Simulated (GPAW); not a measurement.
# Near-edge structure at the Ti K edge of Ti on a S site (antisite) in TiS, part 2 of 3

Aim: near-edge spectra at the defect, next to it and farther off in Ti on a S site (antisite) in TiS.

GPAW 26.7.0; X-ray absorption from dipole matrix elements to empty bands, plane-wave PAW LDA.

So far. Step 3 (The field without a hole): The mesh shows no gap, so the system is treated as a metal and the core electron is put at the Fermi level (neutral cell).

## (5) Spectrum with XCH, Ti atom 9

The holes are 6.4 Å apart. In GPAW the data set carries the hole's charge, so charge=0 means a charged cell and charge=-1 a neutral one. The excited electron is kept in the cell, where it fills the lowest empty states and screens the hole. After the field has converged, empty bands are computed with the density fixed and the dipole matrix elements are summed.

The absorber has 4 Ti at 2.45 Å and 2 S at 2.59 Å (6-fold; the defect atom itself).

The input, xas.py:

```python
import numpy as np
from ase import Atoms
from ase.parallel import parprint, paropen
from gpaw import GPAW, PW, FermiDirac, Mixer, MixerDif, setup_paths
from gpaw.test import gen
setup_paths.insert(0, '.')
gen('Ti', name='fch1s', xcname='LDA', corehole=(1, 0, 1), write_xml=True)
from gpaw.mpi import world
world.barrier()

atoms = Atoms('Ti9S7',
    cell=[[0, 0, -6.43412422],
     [-3.26717078, -5.65890579, 0],
     [-6.53434156, 0, 0]],
    scaled_positions=[[0.0153142, 0.8106828, 0.8375044],
     [0.9989363, 0.8316082, 0.3352501],
     [0.4854748, 0.8107617, 0.8371162],
     [0.0151337, 0.3493831, 0.8397454],
     [0.5015825, 0.8316509, 0.3357527],
     [0.9973986, 0.3234542, 0.3536722],
     [0.4855004, 0.3493213, 0.83971],
     [0.5031764, 0.3233697, 0.3536512],
     [0.7501439, 0.0696412, 0.8584344],
     [0.7505435, 0.9902869, 0.5072613],
     [0.2505587, 0.9969912, 0.004481],
     [0.7503062, 0.4933597, 0.0141555],
     [0.2499227, 0.9925691, 0.5021592],
     [0.7503342, 0.5013031, 0.5093765],
     [0.2503397, 0.482443, 0.0351976],
     [0.2502603, 0.5039812, 0.5039318]],
    pbc=True)
atoms.calc = calc = GPAW(legacy_gpaw=True, mode=PW(400, force_complex_dtype=True), xc='LDA', setups={8: 'fch1s'},
    kpts={'size': (2, 3, 3), 'gamma': True}, occupations=FermiDirac(0.1),
    charge=-1, mixer=Mixer(0.1, 5, 50), maxiter=150,
    convergence={'density': 0.0001, 'eigenstates': 1e-6}, txt='scf.txt')
energy = atoms.get_potential_energy() + calc.get_reference_energy()
ef = calc.get_fermi_level()
out = dict(energy=energy, fermi=ef, forces=atoms.get_forces().tolist())
parprint(f'all-electron energy {energy:.4f} eV, Fermi level {ef:.4f} eV')
ev = np.array([[calc.get_eigenvalues(k, s) for k in range(len(calc.get_ibz_k_points()))] for s in range(calc.get_number_of_spins())])
out['homo'], out['lumo'], out['counts'] = ev[ev < ef].max(), ev[ev > ef].min(), sorted(set((ev < ef).sum((0, 2)).tolist()))
out['filled'] = (ev[:, 0] < ef).sum(1).tolist()

from ase.units import Ha
from gpaw.xas import dipole_matrix_elements
nb = int(calc.get_number_of_electrons() / 2) + 158
top, nb = nb, nb + 8 + nb // 12
nscf = calc.fixed_density(kpts={'size': (3, 3, 3), 'gamma': True}, nbands=nb,
    convergence={'bands': top, 'eigenstates': 5e-3}, maxiter=60, txt='nscf.txt')
cell = atoms.cell.array
ops = [cell.T @ U.T @ np.linalg.inv(cell.T) for U in nscf.wfs.kd.symmetry.op_scc]
E = np.arange(-6, 28, 0.1)
fwhm = np.interp(E, [4, 25], [0.94, 3.5])
Y, X, zero, highest = 0, 0, 1e9, 1e9
for spin in range(nscf.get_number_of_spins()):
    wfs = nscf.wfs
    mine = wfs.bd.get_slice()  # this rank's bands
    A = dipole_matrix_elements(wfs.setups[8])
    eps = np.zeros((wfs.kd.nibzkpts, nb))
    d = np.zeros((3, A.shape[1], wfs.kd.nibzkpts, nb), complex)
    for kpt in wfs.kpt_u:
        if kpt.s == spin and 8 in kpt.P_ani:
            eps[kpt.k, mine] = kpt.eps_n * Ha
            d[:, :, kpt.k, mine] = (kpt.weight * wfs.nspins / 2) ** 0.5 * np.inner(A, kpt.P_ani[8])
    world.sum(eps)
    world.sum(d)
    T = np.einsum('amkn,bmkn->abkn', d, d.conj()).real
    T = sum(np.einsum('ai,ijkn,bj->abkn', R, T, R) for R in ops) / len(ops)
    empty = eps > ef
    zero, highest = min(zero, eps[empty].min()), min(highest, eps[:, top - 1].min())
    lines = [(eps, T, empty)] if spin == 0 else lines + [(eps, T, empty)]
for eps, T, empty in lines:
    f = np.einsum('aakn->akn', T).reshape(3, -1)
    x = eps.ravel() - zero
    w = np.interp(x, E, fwhm) / 2.35482
    g = np.exp(-0.5 * ((E[:, None] - x) / w) ** 2) / (w * (2 * np.pi) ** 0.5)
    Y = Y + (f * empty.ravel()) @ g.T
    X = X + (f * ~empty.ravel()) @ g.T
out.update(E=E.round(2).tolist(), xas=Y.tolist(), xes=X.tolist(), zero=zero, valid=highest - zero, nk=len(eps), nb=nb)
for i in range(0, len(E), 10):
    parprint(f'{E[i]:7.2f}', *(f'{v:10.3e}' for v in Y[:, i]))
import json
with paropen('out.json', 'w') as f:
    json.dump(out, f)
```

On the command line:

```
> OMP_NUM_THREADS=1 mpirun -n 4 gpaw python xas.py
```

Numbers of over 12 decimals in the logs are rounded to 6 here.

Output:

```text
Input parameters:
  charge: -1
  convergence: {density: 0.0001,
                eigenstates: 1e-06}
  kpts: {gamma: True,
         size: (2, 3, 3)}
  maxiter: 150
  mixer: {backend: pulay,
          beta: 0.1,
          method: separate,
          nmaxold: 5,
          weight: 50}
  mode: {ecut: 400.0,
         force_complex_dtype: True,
         name: pw}
  occupations: {fixmagmom: False,
                name: fermi-dirac,
                width: 0.1}
  setups: {8: fch1s}

Initialize ...

[... PAW data sets ...]

Reference energy: -279355.289796  # eV

Spin-paired calculation

[... convergence settings ...]
Symmetries present (total): 1
  [... symmetry matrices ...]

18 k-points: 2 x 3 x 3 Monkhorst-Pack grid + [1/4,0.000000,0.000000]
10 k-points in the irreducible part of the Brillouin zone
       k-points in crystal coordinates                weights
   0:     0.00000000    0.00000000    0.00000000          1/18
   1:     0.00000000    0.00000000    0.33333333          2/18
   2:     0.00000000    0.33333333   -0.33333333          2/18
   3:     0.00000000    0.33333333    0.00000000          2/18
   4:     0.00000000    0.33333333    0.33333333          2/18
   5:     0.50000000    0.00000000    0.00000000          1/18
   6:     0.50000000    0.00000000    0.33333333          2/18
   7:     0.50000000    0.33333333   -0.33333333          2/18
   8:     0.50000000    0.33333333    0.00000000          2/18
   9:     0.50000000    0.33333333    0.33333333          2/18

Wave functions: Plane wave expansion
  Cutoff energy: 400.000 eV
  Number of coefficients (min, max): 4290, 4340
  Pulay-stress correction: 0.000000 eV/Ang^3 (de/decut=0.000000)
  Using FFTW library
  Wavefunction extrapolation:
    Improved wavefunction reuse through dual PAW basis

Occupation numbers: Fermi-Dirac:
  width: 0.1000  # eV

Eigensolver
   Davidson(niter=2)

Densities:
  Coarse grid: 30*32*32 grid
  Fine grid: 60*64*64 grid
  Total Charge: 0.000000

Density mixing:
  Method: separate
  Backend: pulay
  Linear mixing parameter: 0.1
  old densities: 5
  Width of damping distribution: 1.1
  Damping of long wavelength oscillations: 50

[... Hamiltonian set-up ...]
Number of atoms: 16
Number of atomic orbitals: 145
Number of bands in calculation: 95
Number of valence electrons: 151
Bands to converge: occupied

... initialized

Initializing position-dependent things.

Density initialized from atomic densities
Creating initial wave functions:
  95 bands from LCAO basis set

             Ti

        Ti       S       S

           S Ti    S  Ti
        Ti      Ti
                Ti       S

           S          Ti

                Ti

Atomic positions and initial magnetic moments

Positions:
   0 Ti    -8.121179   -4.587578   -0.098533    ( 0.0000,  0.0000,  0.0000)
   1 Ti    -4.907645   -4.705992   -6.427280    ( 0.0000,  0.0000,  0.0000)
   2 Ti    -8.118900   -4.588024   -3.123605    ( 0.0000,  0.0000,  0.0000)
   3 Ti    -6.628678   -1.977126   -0.097372    ( 0.0000,  0.0000,  0.0000)
   4 Ti    -4.911068   -4.706234   -3.227244    ( 0.0000,  0.0000,  0.0000)
   5 Ti    -3.367795   -1.830397   -6.417386    ( 0.0000,  0.0000,  0.0000)
   6 Ti    -6.628244   -1.976776   -3.123770    ( 0.0000,  0.0000,  0.0000)
[...]
13 S     -4.966283   -2.836827   -4.827743    ( 0.0000,  0.0000,  0.0000)
  14 S     -1.806217   -2.730099   -1.610717    ( 0.0000,  0.0000,  0.0000)
  15 S     -4.939455   -2.851982   -1.610206    ( 0.0000,  0.0000,  0.0000)

Unit cell:
           periodic     x           y           z      points  spacing
  1. axis:    yes    0.000000    0.000000   -6.434124    30     0.2145
  2. axis:    yes   -3.267171   -5.658906    0.000000    32     0.1768
  3. axis:    yes   -6.534342    0.000000    0.000000    32     0.1768

  Lengths:   6.434124   6.534342   6.534342
  Angles:   60.000000  90.000000  90.000000

Effective grid spacing dv^(1/3) = 0.1978

iter:   1  -178.090216
iter:   2  -137.029504   +0.04  -1.11
iter:   3  -134.287094   -1.01  -1.41
iter:   4  -134.293241   -1.63  -1.46
iter:   5  -134.019506   -1.88  -1.47
iter:   6  -133.714811   -1.38  -1.55
iter:   7  -133.738228   -1.44  -1.89
iter:   8  -133.773537c  -1.95  -1.94
iter:   9  -133.767039c  -1.62  -2.04
iter:  10  -133.681478   -2.80  -2.17
iter:  11  -133.662337   -2.85  -2.50
iter:  12  -133.661031c  -2.89  -2.63
iter:  13  -133.661344c  -3.73  -3.02
iter:  14  -133.661456c  -4.37  -3.04
iter:  15  -133.661819c  -4.15  -3.07
iter:  16  -133.661612c  -5.12  -3.13
iter:  17  -133.661120c  -3.59  -3.19
iter:  18  -133.660834c  -4.98  -3.31
iter:  19  -133.661422c  -3.98  -3.52
iter:  20  -133.661159c  -5.42  -3.61
iter:  21  -133.660835c  -4.45  -3.77
iter:  22  -133.660894c  -6.03c -4.02c

Converged after 22 iterations.

Dipole moment: (-3.767202, -8.697245, 5.588416) |e|*Ang

Energy contributions relative to reference atoms: (reference = -279355.289796)

Kinetic:       +107.794501
Potential:      -96.023659
External:        +0.000000
XC:            -145.245034
Entropy (-ST):   -0.280658
Local:           -0.046373
SIC:             +0.000000
--------------------------
Free energy:   -133.801223
Extrapolated:  -133.660894

Showing only first 2 kpts
 Kpt  Band  Eigenvalues  Occupancy
  0    73      9.62871    1.94638
  0    74      9.96084    1.13444
  0    75     10.04268    0.73268
  0    76     10.25613    0.12804

  1    73      9.58724    1.96426
  1    74      9.67183    1.91865
  1    75     10.21256    0.19127
[...]
Fermi level: 9.98789

No gap
No difference between direct/indirect transitions

Forces in eV/Ang:
  0 Ti   -0.47991   -0.27413    0.33559
  1 Ti    0.19082   -0.13050    0.13495
  2 Ti   -0.48340   -0.26741   -0.31746
  3 Ti    0.02096    0.51096    0.35085
  4 Ti    0.20949   -0.12768   -0.14116
  5 Ti   -0.01442    0.01803    0.02842
  6 Ti    0.01582    0.49621   -0.34634
[...]
13 S     0.03314    0.15827    0.00585
 14 S     0.01461    0.00387   -0.00135
 15 S     0.02361   -0.01538   -0.00370
Scalar-relativistic atomic LDA calculation for Ti (Titanium, Z=22)
Core hole in 1s state (1s occupation: 1.0)
600 radial gridpoints.
|------------------------------------------------|
|------------------------------------------------|
[... the atom generator's iteration count ...]

Energy contributions:
-------------------------
Kinetic:     +672.671614
XC:           -34.028348
Potential:  -1307.172598
-------------------------
Total:       -668.529332

state      eigenvalue         ekin         rmax
-----------------------------------------------
1s^1.0 :  -187.828620   240.500426        0.045
2s^2.0 :   -22.002726    43.832967        0.262
2p^6.0 :   -18.989232    43.629197        0.209
3s^2.0 :    -2.983269     9.467322        0.829
3p^6.0 :    -2.108060     8.391345        0.840
3d^2.0 :    -0.666650     5.344221        0.850
4s^2.0 :    -0.460559     1.379460        2.509
4p^0.0 :    -0.300118     0.992184        2.957
-----------------------------------------------
(units: Bohr and Hartree)

Generating PAW setup
Kinetic energy of the core from tauc = 593.006444694578
Cutoffs:
rc(s)=2.400
rc(p)=2.000
rc(d)=2.000
rc(vbar)=1.800
rc(comp)=2.300
rc(nct)=2.400

Kinetic energy of the core states: 589.941539
Charge: 1.0
Core electrons: 9.0
Valence electrons: 12.0
Pseudo-core charge: 0.000000
Shape function alpha=1.890
Pseudo-electron charge 5.350237
state    eigenvalue         norm
--------------------------------
3s(2) :    -2.983269     0.223229
4s(2) :    -0.460559     1.020774
3p(6) :    -2.108060     0.336604
4p(0) :    -0.300118     0.967107
3d(2) :    -0.666650     0.421304
*d    :     0.333350
--------------------------------

Diagonalizing with gridspacing h=0.050

state   all-electron     PAW
-------------------------------
3s:      -2.983269    -2.983558
3p:      -2.108060    -2.108705
3d:      -0.666650    -0.667242
*f:                   -0.026873
-------------------------------
all-electron energy -279488.9507 eV, Fermi level 9.9879 eV
[...]
25.00  4.553e-07  4.672e-07  4.674e-07
  26.00  4.282e-07  4.364e-07  4.759e-07
  27.00  4.461e-07  4.687e-07  4.898e-07
```

Wall time 2.8 min (4 MPI ranks of Arm Neoverse V1, shared host); peak memory 0.45 GiB.

The Ti K spectrum, Ti atom 9, excited-electron core hole (neutral cell) (energy from the lowest empty level; intensity scaled to a mean of 1 over the first 20 eV):

| E (eV) | isotropic | ε ∥ x | ε ∥ y | ε ∥ z |
| --- | --- | --- | --- | --- |
| -2.0 | 0.00 | 0.00 | 0.00 | 0.00 |
| -1.5 | 0.00 | 0.00 | 0.00 | 0.00 |
| -1.0 | 0.01 | 0.01 | 0.01 | 0.01 |
| -0.5 | 0.17 | 0.08 | 0.22 | 0.20 |
| 0.0 | 0.79 | 0.34 | 0.91 | 1.12 |
| 0.5 | 1.22 | 0.48 | 1.32 | 1.86 |
| 1.0 | 1.07 | 0.46 | 1.12 | 1.64 |
| 1.5 | 0.81 | 0.42 | 0.81 | 1.22 |
| 2.0 | 0.61 | 0.40 | 0.58 | 0.86 |
| 2.5 | 0.55 | 0.43 | 0.58 | 0.63 |
| 3.0 | 0.58 | 0.51 | 0.69 | 0.54 |
| 3.5 | 0.54 | 0.46 | 0.61 | 0.56 |
| 4.0 | 0.59 | 0.42 | 0.48 | 0.88 |
| 4.5 | 0.93 | 0.60 | 0.71 | 1.48 |
| 5.0 | 1.26 | 0.98 | 1.29 | 1.52 |
| 5.5 | 1.20 | 1.11 | 1.44 | 1.06 |
| 6.0 | 1.03 | 1.04 | 1.22 | 0.84 |
| 6.5 | 1.02 | 1.08 | 1.13 | 0.86 |
| 7.0 | 1.10 | 1.20 | 1.18 | 0.92 |
| 7.5 | 1.13 | 1.34 | 1.22 | 0.84 |
| 8.0 | 1.15 | 1.46 | 1.26 | 0.73 |
| 8.5 | 1.10 | 1.38 | 1.19 | 0.74 |
| 9.0 | 1.03 | 1.24 | 1.02 | 0.83 |
| 9.5 | 1.03 | 1.22 | 0.96 | 0.89 |
| 10.0 | 1.07 | 1.30 | 1.01 | 0.89 |
| 10.5 | 1.05 | 1.31 | 1.02 | 0.82 |
| 11.0 | 1.00 | 1.28 | 0.99 | 0.72 |
| 11.5 | 0.97 | 1.25 | 0.99 | 0.66 |
| 12.0 | 0.97 | 1.21 | 1.01 | 0.68 |
| 12.5 | 1.00 | 1.15 | 1.03 | 0.81 |
| 13.0 | 1.07 | 1.12 | 1.07 | 1.02 |
| 13.5 | 1.13 | 1.10 | 1.09 | 1.19 |
| 14.0 | 1.12 | 1.06 | 1.05 | 1.27 |
| 14.5 | 1.05 | 0.95 | 0.93 | 1.28 |
| 15.0 | 0.98 | 0.83 | 0.81 | 1.31 |
| 15.5 | 0.98 | 0.78 | 0.77 | 1.39 |
| 16.0 | 1.03 | 0.82 | 0.81 | 1.46 |
| 16.5 | 1.10 | 0.94 | 0.91 | 1.45 |
| 17.0 | 1.14 | 1.08 | 1.01 | 1.34 |
| 17.5 | 1.14 | 1.20 | 1.09 | 1.14 |
| 18.0 | 1.11 | 1.26 | 1.13 | 0.95 |
| 18.5 | 1.07 | 1.26 | 1.16 | 0.80 |
| 19.0 | 1.04 | 1.21 | 1.16 | 0.74 |
| 19.5 | 1.02 | 1.14 | 1.15 | 0.76 |
| 20.0 | 1.01 | 1.08 | 1.14 | 0.83 |
| 20.5 | 1.02 | 1.04 | 1.12 | 0.90 |
| 21.0 | 1.03 | 1.03 | 1.11 | 0.97 |
| 21.5 | 1.05 | 1.04 | 1.11 | 0.99 |
| 22.0 | 1.07 | 1.08 | 1.14 | 0.99 |
| 22.5 | 1.07 | 1.10 | 1.16 | 0.96 |
| 23.0 | 1.07 | 1.10 | 1.16 | 0.94 |
| 23.5 | 1.05 | 1.08 | 1.14 | 0.92 |
| 24.0 | 1.01 | 1.03 | 1.08 | 0.92 |
| 24.5 | 0.97 | 0.97 | 1.00 | 0.93 |
| 25.0 | 0.93 | 0.91 | 0.93 | 0.93 |
| 25.5 | 0.90 | 0.87 | 0.89 | 0.94 |
| 26.0 | 0.89 | 0.86 | 0.87 | 0.95 |
| 26.5 | 0.91 | 0.86 | 0.89 | 0.96 |
| 27.0 | 0.94 | 0.89 | 0.94 | 0.98 |
| 27.5 | 0.97 | 0.93 | 0.99 | 1.00 |

Main maxima below 27 eV (height): 0.5 eV (1.22), 3.1 eV (0.58), 5.2 eV (1.28), 8.0 eV (1.15), 13.7 eV (1.14), 17.3 eV (1.15) and 22.6 eV (1.07). A K edge sees empty p states, which here mix into the lowest empty bands, so that weight starts at the zero.

The total-energy difference is 4969.06 eV. One term is added: -22.68 eV, since the hole is spin-paired here and a spin-polarised one costs that much less in the free atom (computed apart). The photon energy is then 4946.38 eV. The tabulated edge of the element is 4966 eV. The functional leaves an error in such absolute values: in the free atom LDA prices this hole 13.2 eV below PBE (computed apart), and PBE is itself good to a few eV.

## (6) Spectrum with XCH, Ti atom 1

The holes are 6.4 Å apart. The excited electron is kept in the cell, where it fills the lowest empty states and screens the hole. After the field has converged, empty bands are computed with the density fixed and the dipole matrix elements are summed.

The absorber has 2 S at 2.41 to 2.43 Å, 1 Ti at 2.45 Å and 3 S at 2.48 to 2.53 Å (distorted trigonal prismatic; 2.5 Å from the defect atom).

Changes to xas.py since step 5:

```diff
@@ -31,3 +31,3 @@
     pbc=True)
-atoms.calc = calc = GPAW(legacy_gpaw=True, mode=PW(400, force_complex_dtype=True), xc='LDA', setups={8: 'fch1s'},
+atoms.calc = calc = GPAW(legacy_gpaw=True, mode=PW(400, force_complex_dtype=True), xc='LDA', setups={0: 'fch1s'},
     kpts={'size': (2, 3, 3), 'gamma': True}, occupations=FermiDirac(0.1),
@@ -57,3 +57,3 @@
     mine = wfs.bd.get_slice()  # this rank's bands
-    A = dipole_matrix_elements(wfs.setups[8])
+    A = dipole_matrix_elements(wfs.setups[0])
     eps = np.zeros((wfs.kd.nibzkpts, nb))
@@ -61,5 +61,5 @@
     for kpt in wfs.kpt_u:
-        if kpt.s == spin and 8 in kpt.P_ani:
+        if kpt.s == spin and 0 in kpt.P_ani:
             eps[kpt.k, mine] = kpt.eps_n * Ha
-            d[:, :, kpt.k, mine] = (kpt.weight * wfs.nspins / 2) ** 0.5 * np.inner(A, kpt.P_ani[8])
+            d[:, :, kpt.k, mine] = (kpt.weight * wfs.nspins / 2) ** 0.5 * np.inner(A, kpt.P_ani[0])
     world.sum(eps)
```

Output:

```text
Input parameters:
  charge: -1
  convergence: {density: 0.0001,
                eigenstates: 1e-06}
  kpts: {gamma: True,
         size: (2, 3, 3)}
  maxiter: 150
  mixer: {backend: pulay,
          beta: 0.1,
          method: separate,
          nmaxold: 5,
          weight: 50}
  mode: {ecut: 400.0,
         force_complex_dtype: True,
         name: pw}
  occupations: {fixmagmom: False,
[...]
*d    :     0.333350
--------------------------------

Diagonalizing with gridspacing h=0.050

state   all-electron     PAW
-------------------------------
3s:      -2.983269    -2.983558
3p:      -2.108060    -2.108705
3d:      -0.666650    -0.667242
*f:                   -0.026873
-------------------------------
all-electron energy -279488.2424 eV, Fermi level 9.9917 eV
[...]
26.00  4.763e-07  5.523e-07  5.369e-07
  27.00  5.041e-07  5.658e-07  5.065e-07
[key lines of the parts left out:]
Converged after 22 iterations.
Dipole moment: (-3.482079, -8.326083, 5.318210) |e|*Ang
Free energy:   -133.114266
Fermi level: 9.99169
```

It took 2.8 min on 4 MPI ranks; peak memory 0.45 GiB.

The Ti K spectrum, Ti atom 1, excited-electron core hole (neutral cell) (energy from the lowest empty level; intensity scaled to a mean of 1 over the first 20 eV):

| E (eV) | isotropic | ε ∥ x | ε ∥ y | ε ∥ z |
| --- | --- | --- | --- | --- |
| -2.0 | 0.00 | 0.00 | 0.00 | 0.00 |
| -1.5 | 0.00 | 0.00 | 0.00 | 0.00 |
| -1.0 | 0.00 | 0.00 | 0.00 | 0.00 |
| -0.5 | 0.02 | 0.03 | 0.03 | 0.02 |
| 0.0 | 0.12 | 0.14 | 0.13 | 0.07 |
| 0.5 | 0.22 | 0.26 | 0.25 | 0.15 |
| 1.0 | 0.29 | 0.30 | 0.33 | 0.23 |
| 1.5 | 0.37 | 0.34 | 0.43 | 0.33 |
| 2.0 | 0.44 | 0.40 | 0.50 | 0.43 |
| 2.5 | 0.47 | 0.40 | 0.49 | 0.51 |
| 3.0 | 0.44 | 0.37 | 0.47 | 0.47 |
| 3.5 | 0.39 | 0.37 | 0.38 | 0.42 |
| 4.0 | 0.37 | 0.42 | 0.31 | 0.38 |
| 4.5 | 0.40 | 0.50 | 0.35 | 0.33 |
| 5.0 | 0.54 | 0.69 | 0.51 | 0.42 |
| 5.5 | 0.77 | 0.94 | 0.78 | 0.58 |
| 6.0 | 0.95 | 1.11 | 0.98 | 0.78 |
| 6.5 | 1.17 | 1.33 | 1.12 | 1.04 |
| 7.0 | 1.41 | 1.58 | 1.30 | 1.35 |
| 7.5 | 1.54 | 1.61 | 1.44 | 1.56 |
| 8.0 | 1.59 | 1.56 | 1.54 | 1.68 |
| 8.5 | 1.61 | 1.52 | 1.62 | 1.70 |
| 9.0 | 1.58 | 1.44 | 1.64 | 1.66 |
| 9.5 | 1.53 | 1.34 | 1.59 | 1.65 |
| 10.0 | 1.49 | 1.31 | 1.50 | 1.65 |
| 10.5 | 1.46 | 1.31 | 1.41 | 1.65 |
| 11.0 | 1.42 | 1.30 | 1.36 | 1.60 |
| 11.5 | 1.37 | 1.29 | 1.34 | 1.49 |
| 12.0 | 1.28 | 1.26 | 1.30 | 1.27 |
| 12.5 | 1.13 | 1.17 | 1.18 | 1.03 |
| 13.0 | 0.99 | 1.06 | 1.03 | 0.88 |
| 13.5 | 0.90 | 0.98 | 0.90 | 0.83 |
| 14.0 | 0.85 | 0.92 | 0.82 | 0.80 |
| 14.5 | 0.81 | 0.88 | 0.79 | 0.75 |
| 15.0 | 0.81 | 0.89 | 0.82 | 0.72 |
| 15.5 | 0.88 | 0.96 | 0.91 | 0.76 |
| 16.0 | 0.99 | 1.08 | 1.04 | 0.86 |
| 16.5 | 1.10 | 1.20 | 1.15 | 0.97 |
| 17.0 | 1.18 | 1.28 | 1.22 | 1.05 |
| 17.5 | 1.22 | 1.32 | 1.26 | 1.10 |
| 18.0 | 1.26 | 1.35 | 1.29 | 1.13 |
| 18.5 | 1.29 | 1.39 | 1.32 | 1.17 |
| 19.0 | 1.34 | 1.43 | 1.36 | 1.23 |
| 19.5 | 1.37 | 1.45 | 1.37 | 1.30 |
| 20.0 | 1.38 | 1.43 | 1.33 | 1.36 |
| 20.5 | 1.35 | 1.38 | 1.26 | 1.41 |
| 21.0 | 1.31 | 1.30 | 1.17 | 1.45 |
| 21.5 | 1.26 | 1.22 | 1.09 | 1.46 |
| 22.0 | 1.22 | 1.14 | 1.05 | 1.46 |
| 22.5 | 1.19 | 1.08 | 1.04 | 1.45 |
| 23.0 | 1.17 | 1.03 | 1.05 | 1.42 |
| 23.5 | 1.15 | 1.01 | 1.08 | 1.38 |
| 24.0 | 1.14 | 0.99 | 1.10 | 1.33 |
| 24.5 | 1.13 | 0.98 | 1.13 | 1.29 |
| 25.0 | 1.13 | 0.99 | 1.15 | 1.25 |
| 25.5 | 1.13 | 1.01 | 1.18 | 1.21 |
| 26.0 | 1.13 | 1.03 | 1.20 | 1.17 |
| 26.5 | 1.14 | 1.07 | 1.22 | 1.13 |
| 27.0 | 1.14 | 1.09 | 1.23 | 1.10 |
| 27.5 | 1.14 | 1.12 | 1.23 | 1.08 |

Main maxima below 27 eV (height): 2.4 eV (0.47), 8.4 eV (1.61) and 19.8 eV (1.38). 

The total-energy difference is 4969.76 eV. With the free-atom term of -22.68 eV for this edge, the photon energy is 4947.08 eV.

(Continued in part 3 of 3.)

[Banner, clock and machine lines of the logs are left out without a mark of their own.]

[Logs are printed without paths, hosts, clocks, repeated set-up lines and the standing remarks that a program may print on its own settings, such as how far it seeks lower states.]

[Hosts, paths, dates, database ids (printed as entryN), source tags and the programs' standing remarks are cut or masked in the printed files.]

[Lists of maxima count a maximum above −3 eV only where it reaches 4 % of the highest in the window and stands out from its surroundings by 2 % of it (1.5 % where it reaches 55 %); shoulders and weaker maxima are passed over, and of the rest the first, up to two pre-edge ones and the few strongest are named.]
